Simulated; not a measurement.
# V_Zr (−1) in a 96-atom cell of ZrO2 (P2_1/c)

How does the lattice of ZrO2 (P2_1/c) respond to V_Zr at charge −1, and which states lie at the filling edge? The model is a cell of 96 host atoms with 1 Zr taken out.

Calculated with an electronic-structure code; plane-wave PAW DFT, r2SCAN; relaxation and single points of a defect supercell at fixed charge in a uniform background.

## (1) Starting point

The cell holds 95 atoms: 31 Zr and 64 O. Cell: a = 10.304 Å, b = 10.454 Å, c = 10.658 Å, α = 90.0°, β = 99.4°, γ = 90.0°. It derives from ZrO2 (space group P2_1/c). Nearest the centre at fractional (0.638, 0.521, 0.605): O89 at 2.05 Å, O24 at 2.07 Å, O68 at 2.15 Å, O77 at 2.16 Å, O90 at 2.17 Å, O92 at 2.26 Å, O58 at 2.27 Å, Zr1 at 3.35 Å. The cell carries charge −1.

The host's dielectric constants go in as inputs: principal values (4.99, 5.46, 5.48) for the electrons alone, principal values (17.55, 22.75, 24.92) with the ions, computed on the host (DFPT, PBEsol, on the r2SCAN cell), and a cell off the functional's own equilibrium shifts the ionic part.

The cell's shortest repeat is 10.3 Å.

Spin is on, and the cell's moment is fixed at 3 μB.

## (2) Geometry, r2SCAN

Each atom starts 0.05 Å or so off its site in a random direction. Forces are taken at one point at (¼, ¼, ¼). The cell holds 1 electron more than the neutral one, with a uniform background that keeps it neutral on the whole. The moment is locked at 3 μB to get this spin state; other moments, where tried, are runs of their own.

qm1_M3.relax/input.yaml

```yaml
crystal:
  lattice:
    - [10.30448695, 0.0, 0.0035282]
    - [0.0, 10.45403707, 0.0]
    - [-1.74354139, 0.0, 10.51483533]
  atoms:
    - { symbol: Zr, position: [0.36192815, 0.47894413, 0.39512011] }
    - { symbol: Zr, position: [0.36192815, 0.27105587, 0.14512011] }
[... 7 atom lines left out ...]
    - { symbol: O, position: [0.22480158, 0.37131398, 0.48895344] }
    - { symbol: O, position: [0.46539761, 0.33315555, 0.32798759] }
[... 1 atom line left out ...]
    - { symbol: Zr, position: [0.36192815, 0.47894413, 0.89512011] }
    - { symbol: Zr, position: [0.36192815, 0.27105587, 0.64512011] }
[... 5 atom lines left out ...]
    - { symbol: O, position: [0.22480158, 0.37868602, 0.73895344] }
[... 2 atom lines left out ...]
    - { symbol: O, position: [0.46539761, 0.33315555, 0.82798759] }
    - { symbol: O, position: [0.46539761, 0.41684445, 0.57798759] }
[... 4 atom lines left out ...]
    - { symbol: O, position: [0.03460239, 0.58315555, 0.42201241] }
[... 3 atom lines left out ...]
    - { symbol: O, position: [0.27519842, 0.62131398, 0.26104656] }
[... 1 atom line left out ...]
    - { symbol: O, position: [0.46539761, 0.83315555, 0.32798759] }
[... 2 atom lines left out ...]
    - { symbol: Zr, position: [0.36192815, 0.77105587, 0.64512011] }
[... 2 atom lines left out ...]
    - { symbol: O, position: [0.03460239, 0.58315555, 0.92201241] }
    - { symbol: O, position: [0.03460239, 0.66684445, 0.67201241] }
    - { symbol: O, position: [0.27519842, 0.62868602, 0.51104656] }
[... 1 atom line left out ...]
    - { symbol: O, position: [0.27519842, 0.62131398, 0.76104656] }
[... 1 atom line left out ...]
    - { symbol: O, position: [0.46539761, 0.83315555, 0.82798759] }
    - { symbol: O, position: [0.46539761, 0.91684445, 0.57798759] }
    - { symbol: Zr, position: [0.86192815, 0.47894413, 0.39512011] }
[... 1 atom line left out ...]
    - { symbol: Zr, position: [0.63807185, 0.22894413, 0.35487989] }
[... 4 atom lines left out ...]
    - { symbol: O, position: [0.72480158, 0.37868602, 0.23895344] }
[... 1 atom line left out ...]
    - { symbol: O, position: [0.72480158, 0.37131398, 0.48895344] }
[... 2 atom lines left out ...]
    - { symbol: Zr, position: [0.86192815, 0.47894413, 0.89512011] }
    - { symbol: Zr, position: [0.86192815, 0.27105587, 0.64512011] }
    - { symbol: Zr, position: [0.63807185, 0.22894413, 0.85487989] }
[... 2 atom lines left out ...]
    - { symbol: O, position: [0.53460239, 0.16684445, 0.67201241] }
    - { symbol: O, position: [0.77519842, 0.12868602, 0.51104656] }
    - { symbol: O, position: [0.72480158, 0.37868602, 0.73895344] }
    - { symbol: O, position: [0.77519842, 0.12131398, 0.76104656] }
    - { symbol: O, position: [0.72480158, 0.37131398, 0.98895344] }
    - { symbol: O, position: [0.96539761, 0.33315555, 0.82798759] }
    - { symbol: O, position: [0.96539761, 0.41684445, 0.57798759] }
[... 2 atom lines left out ...]
    - { symbol: Zr, position: [0.63807185, 0.72894413, 0.35487989] }
[... 1 atom line left out ...]
    - { symbol: O, position: [0.53460239, 0.58315555, 0.42201241] }
    - { symbol: O, position: [0.53460239, 0.66684445, 0.17201241] }
    - { symbol: O, position: [0.77519842, 0.62868602, 0.01104656] }
[... 1 atom line left out ...]
    - { symbol: O, position: [0.77519842, 0.62131398, 0.26104656] }
    - { symbol: O, position: [0.72480158, 0.87131398, 0.48895344] }
[... 3 atom lines left out ...]
    - { symbol: Zr, position: [0.86192815, 0.77105587, 0.64512011] }
    - { symbol: Zr, position: [0.63807185, 0.72894413, 0.85487989] }
    - { symbol: O, position: [0.53460239, 0.58315555, 0.92201241] }
    - { symbol: O, position: [0.53460239, 0.66684445, 0.67201241] }
    - { symbol: O, position: [0.77519842, 0.62868602, 0.51104656] }
    - { symbol: O, position: [0.72480158, 0.87868602, 0.73895344] }
    - { symbol: O, position: [0.77519842, 0.62131398, 0.76104656] }
[... 2 atom lines left out ...]
    - { symbol: O, position: [0.96539761, 0.91684445, 0.57798759] }
  host:
    repeats: [2, 2, 2]
    atoms:
      - { symbol: Zr, position: [0.72385629, 0.95788826, 0.79024022] }
      - { symbol: Zr, position: [0.72385629, 0.54211174, 0.29024022] }
      # ... 10 more atoms of the perfect host
total_charge: -1
basis:
  ecutwfc: 500
  xc_grid: 2
hamiltonian:
  xc: r2scan
  pseudopotentials: { kind: paw, paw: { folder: soft_1 } }
kpoints:
  mp_grid: { grid: [1, 1, 1], shift: [0.25, 0.25, 0.25] }
magnetization:
  spin_polarized: true
  initial_magnetization: 3
  spin_locking: { lock_magnetization: hard }
scf:
  occupations: { method: fixed }
  max_iter: 60
output:
  forces: true
  charged_corrections:
    epsilon: [[5.41, 0.0, 0.17], [0.0, 5.46, 0.0], [0.17, 0.0, 5.06]]
    static_epsilon: [[24.57, 0.0, 1.56], [0.0, 22.75, 0.0], [1.56, 0.0, 17.9]]
    defect_position: [0.638072, 0.521056, 0.60488]
relax:
  f_tol: 0.02
  max_steps: 80
  random_displacement: { amplitude: 0.05, seed: 8818 }
checkpoint:
  write: "../qm1_M3.relax.run"
  compress: false
  write_wavefunctions: true
  write_every: 100000
```

Started as:

```sh
> dft run input.yaml --threads 32 --pin off --max-ram 56524MiB --backend cuda --events-out ev --progress --plain --runs-dir out --max-vram 78GiB
```

The log of the run:

```text
[... repeated set-up lines and file paths are left out, and long positions are rounded to six places ...]
Warning: This run holds its total moment fixed (magnetization.spin_locking.lock_magnetization: hard) and mixes its density by anderson or broyden (scf.mixing.algorithm, typed or taken by auto). Slabs  [...]
Engine: dft, aarch64-unknown-linux-gnu
[...]
Pseudopotential: Zr, paw, valence charge 12, recommended cutoff 500 eV (meta_gga), soft_1/Zr.paw
Pseudopotential: O, paw, valence charge 6, recommended cutoff 500 eV (meta_gga), soft_1/O.paw
Functional definition: r2SCAN
[...]
Crystal: 95 atoms, lattice volume = 1132.759 Å³
Basis set: ecut = 500 eV, 28759 PW (Γ), exchange–correlation on 160×160×160 points (8 copies of the dense FFT grid, shifted against one another)
[...]
SCF iter  22: F=-166598.358175 eV  HF=-166598.358174 eV  |F-HF|=8.82e-7  |Δ(HF+E_count)|=   4.92e-6  Δρ=2.09e-5 (↑1.43e-5 ↓2.09e-5)  dr2=6.56e-6  dr2_τ=6.00e-8  dr2_m=1.83e-7  M=3.000 μB ∫|m|=3.509 μB [...]
SCF 1 converged in 22 iterations: F = -166598.358175 eV  dr2 = 6.56e-6
[...]
relax step   1: F+E_penalty+E_count = -166598.35817514 eV  Δ(F+E_penalty+E_count) = +0.000e0 eV  max|allowed force component| = 2.494e0 eV/Å  Δτ_max = 0.0000 Å  (22 SCF iters, dr2 threshold 1.00e-5 eV [...]
[... the SCF cycles and remarks between the steps are left out from here to the last step ...]
relax step   7: F+E_penalty+E_count = -166601.71379838 eV  Δ(F+E_penalty+E_count) = -1.169e-2 eV  max|allowed force component| = 2.307e-1 eV/Å  Δτ_max = 0.0524 Å  (10 SCF iters, dr2 threshold 4.02e-6  [...]
relax step  10: F+E_penalty+E_count = -166601.72053163 eV  Δ(F+E_penalty+E_count) = +2.432e-2 eV  max|allowed force component| = 6.270e-1 eV/Å  Δτ_max = 0.0981 Å  (7 SCF iters, dr2 threshold 7.79e-5 e [...]
[...]
relax step  13: F+E_penalty+E_count = -166601.76941231 eV  Δ(F+E_penalty+E_count) = -1.574e-3 eV  max|allowed force component| = 4.278e-2 eV/Å  Δτ_max = 0.0076 Å  (7 SCF iters, dr2 threshold 1.06e-6 e [...]
[...]
SCF 15 converged in 2 iterations: F = -166601.769855 eV  dr2 = 1.14e-8
[...]
```

The job ended after 22 s (1 × NVIDIA GB200 with 32 threads of Arm Neoverse V2, shared host; peak memory 3 GiB; 75 s of CPU time).

Relaxation path:

```tsv
step	energy less that of the first step (eV)	largest force component (eV/Å)
1	0.0000	2.4944
3	-3.1790	0.4517
5	-3.3288	0.1571
7	-3.3556	0.2307
9	-3.3867	0.2791
11	-3.4066	0.0974
13	-3.4112	0.0428
14	-3.4117	0.0165
```

The atoms that moved most (Å, from the sites as typed, ahead of the random displacement, the mean shift of all atoms taken out):

```tsv
atom	dx	dy	dz	length
O77	0.129	-0.137	-0.462	0.499
O89	0.128	0.282	-0.217	0.378
O68	0.163	-0.090	0.126	0.225
O90	0.124	0.105	-0.141	0.215
O92	0.088	0.118	0.140	0.203
O58	0.111	-0.137	-0.062	0.187
O24	-0.114	0.048	-0.042	0.131
Zr86	-0.069	-0.094	-0.010	0.118
```

The largest force component ends at 0.0165 eV/Å, within the tolerance of 0.02 eV/Å. The energy fell by 3.41 eV, counted from the randomly displaced start.

Neighbours of the ideal centre at the end:

```tsv
atom	distance (Å)
O24	2.149
O89	2.151
O68	2.350
O90	2.379
O58	2.445
O92	2.457
O77	2.517
Zr1	3.313
Zr86	3.345
```

## (3) Single point

Defect states can disperse in a cell of this size, so the energy is taken again at a 2×2×2 shifted mesh, on the relaxed structure. This run also reports how far each state near the gap is spread, and the spin density at the nuclei.

The sampling is now a 2×2×2 shifted mesh.

qm1_M3.point/input.yaml

```yaml
crystal:
  checkpoint: "../qm1_M3.relax.run"
  host: checkpoint
total_charge: -1
basis:
  ecutwfc: 500
  xc_grid: 2
hamiltonian:
  xc: r2scan
  pseudopotentials: { kind: paw, paw: { folder: soft_1 } }
kpoints:
  mp_grid: { grid: [2, 2, 2], shift: [0.5, 0.5, 0.5] }
magnetization:
  spin_polarized: true
  initial_magnetization: 3
  spin_locking: { lock_magnetization: hard }
scf:
  occupations: { method: fermi_dirac, width: 0.01 }
  max_iter: 60
output:
  forces: true
  eigenvalues: true
  charged_corrections:
    epsilon: [[5.41, 0.0, 0.17], [0.0, 5.46, 0.0], [0.17, 0.0, 5.06]]
    static_epsilon: [[24.57, 0.0, 1.56], [0.0, 22.75, 0.0], [1.56, 0.0, 17.9]]
    defect_position: [0.638072, 0.521056, 0.60488]
  eigenstates: { localisation: true }
  populations: true
  efg: {}
checkpoint:
  read: "../qm1_M3.relax.run"
  write: "../qm1_M3.point.run"
  compress: false
  write_wavefunctions: false
  write_every: 100000
```

The log of the run:

```text
[...]
crystal.checkpoint: the structure is that of <dir>, a `relax` run, at its step 14: its result, under r2scan at a charge of -1 e; 95 atoms read, 0 with a starting moment; crystal.structure_sha256 for t [...]
Zr: output.efg is read without spin–orbit coupling, which moves field gradients at and beside such atoms by some per cent and up to a factor of two; PAW files take it under magnetization.noncollinear  [...]
[...]
Crystal: 95 atoms, lattice volume = 1132.759 Å³
Basis set: ecut = 500 eV, 28759 PW (Γ), exchange–correlation on 160×160×160 points (8 copies of the dense FFT grid, shifted against one another)
[...]
k-points: 4 of 8 (time reversal used)
[...]
SCF iter   1: F=—  HF=-166601.757265 eV  |F-HF|=—  |Δ(HF+E_count)|=         —  Δρ=5.27e-5 (↑2.26e-5 ↓5.27e-5)  dr2=3.38e-5  dr2_τ=6.04e-7  dr2_m=6.11e-6  M=3.000 μB ∫|m|=3.529 μB  β_m=1.20  ethr=4.25e [...]
[...]
SCF 1 converged in 6 iterations: F = -166601.757834 eV  dr2 = 7.30e-8
[...]
SCF converged after 6 iterations
[...]
--- Löwdin populations: 95 sites ---
[...]
spilling = 0.004170 (of n_electrons = 757.000000)
[...]
```

Elapsed: 14 s, on 1 × NVIDIA GB200 with 32 threads; peak memory 4 GiB.

Under r2SCAN at a 2×2×2 shifted mesh the largest force component on this structure is 0.01 eV/Å.

From eigenstates.tsv, first k-point; energies on the run's zero. The participation number counts the atoms that a state is spread over, of 95; bands count from 0.

```tsv
spin	band	energy (eV)	occupation	participation	largest share on	share
down	371	9.275	1.00	48.9	O35	0.04
down	372	9.329	1.00	34.2	O24	0.08
down	373	9.401	1.00	19.6	O92	0.17
down	374	9.449	1.00	25.1	O24	0.11
down	375	9.540	1.00	27.6	O24	0.08
down	376	9.570	1.00	9.3	O24	0.30
down	377	10.306	0.00	2.8	O68	0.54
down	378	10.742	0.00	2.9	O77	0.55
down	379	10.903	0.00	2.3	O89	0.65
down	380	13.935	0.00	49.6	Zr52	0.04
down	381	14.044	0.00	56.5	Zr73	0.04
up	374	9.235	1.00	51.7	O95	0.05
up	375	9.284	1.00	34.5	O92	0.07
up	376	9.345	1.00	18.0	O92	0.16
up	377	9.407	1.00	19.0	O24	0.16
up	378	9.479	1.00	9.3	O24	0.29
up	379	9.528	1.00	21.8	O59	0.09
up	380	13.928	0.00	49.7	Zr52	0.04
up	381	14.034	0.00	55.7	Zr73	0.04
up	382	14.125	0.00	54.9	Zr52	0.04
up	383	14.217	0.00	42.0	Zr2	0.06
up	384	14.242	0.00	39.5	Zr39	0.07
```

Under r2SCAN at the first k-point of a 2×2×2 shifted mesh, the highest filled state is spin down, spread over 9 of 95 atoms, and the lowest empty one, 0.74 eV above it, is spin down, spread over 3 of 95 atoms.

The largest moments in the atoms' spheres: O89 0.75, O77 0.64, O68 0.58, O71 0.27, O78 0.20, O48 0.10 μB.

Contact couplings A = (2/3) μ0 ge μB gN μN ρs / (2S h), for each element's most abundant magnetic isotope:

```tsv
atom	isotope	distance from the centre (Å)	contact spin density (e/Å³)	A (MHz)
O89	17O	2.15	0.718	-21.5
O77	17O	2.52	0.705	-21.1
O68	17O	2.35	0.635	-19.0
O71	17O	4.22	0.525	-15.7
O78	17O	4.78	0.414	-12.4
O24	17O	2.15	0.258	-7.7
Zr15	91Zr	6.21	0.372	-7.7
O48	17O	4.50	0.213	-6.4
Zr62	91Zr	3.44	-0.304	6.3
Zr38	91Zr	4.01	-0.270	5.6
```

From the caveats of place-levels on the r2SCAN run of this state at a 2×2×2 shifted mesh, each cut to its opening words:

- charge −1 (3 μB): it parts from the run at its places by a charge that spreads by about 3.5 Å along one vector (1.8 Å or more is wide), by its potential at epsilon [[5.41, 0, [...]
- charge −1 (3 μB): its displacements don't fall off away from the defect: farther atoms stand 0.02 Å off the host's places
- charge −1 (3 μB): flagged: stability check not made

## (4) Outcome

* charge: −1
* total moment: 3.00 μB, locked in the input
* energy over the lowest state of this charge, uncorrected: 0.20 eV
* energy gained in the first finished relaxation of this state as set up: 3.41 eV, from the randomly displaced start
* largest displacement from the ideal sites: 0.50 Å
* atoms nearest to the centre: O 2.15, O 2.15, O 2.35, O 2.38, O 2.45, O 2.46, O 2.52 Å
* correction by place-levels, image charge and alignment (r2SCAN): 0.49 eV
* highest filled state at the first k-point: spin down, spread over 9 of 95 atoms
* lowest empty state at the first k-point: 0.74 eV above it, spin down, spread over 3 of 95 atoms
* largest moment in an atom's sphere: 0.75 μB on O89
* largest contact hyperfine coupling: -21 MHz (17O, O89)

What this shows: At charge −1 the cell relaxes by 3.41 eV from its start (a figure that depends in part on that start) in its first finished relaxation; after the last one (r2SCAN) atoms stand up to 0.50 Å from the ideal sites; at the first k-point the highest filled state is spread over 9 of 95 atoms and the lowest empty one lies 0.74 eV above it. place-levels (r2SCAN) holds charge −1 at 1 μB (lowest) and 3 μB (0.21 eV over the lowest), and puts (0/−1) at 0.21 eV and (−1/−2) at 0.56 eV above the valence top, with a gap of 4.16 eV. Another run of this charge, with another spin or start, lies 0.20 eV lower under r2SCAN at a 2×2×2 shifted mesh, so this is not the ground state. The energy fell by 3.412 eV from the randomly displaced start; against the sites as typed, O77 ends farthest off, by 0.50 Å, once the mean shift is taken out. Limits: r2SCAN makes the gap too small and tends to spread out bound carriers.

[Logs are printed without paths, hosts, clocks, repeated set-up lines and the standing remarks that a program may print on its own settings, such as how far it seeks lower states.]

[Hosts, paths, dates, database ids (printed as entryN), source tags and the programs' standing remarks are cut or masked in the printed files.]

[A defect's name tells the site on which it was built; relaxed atoms can leave that site.]

[For some hosts the program warned that the k-mesh of the response run may be too coarse for force constants and the static dielectric constant; such warnings are not shown here.]
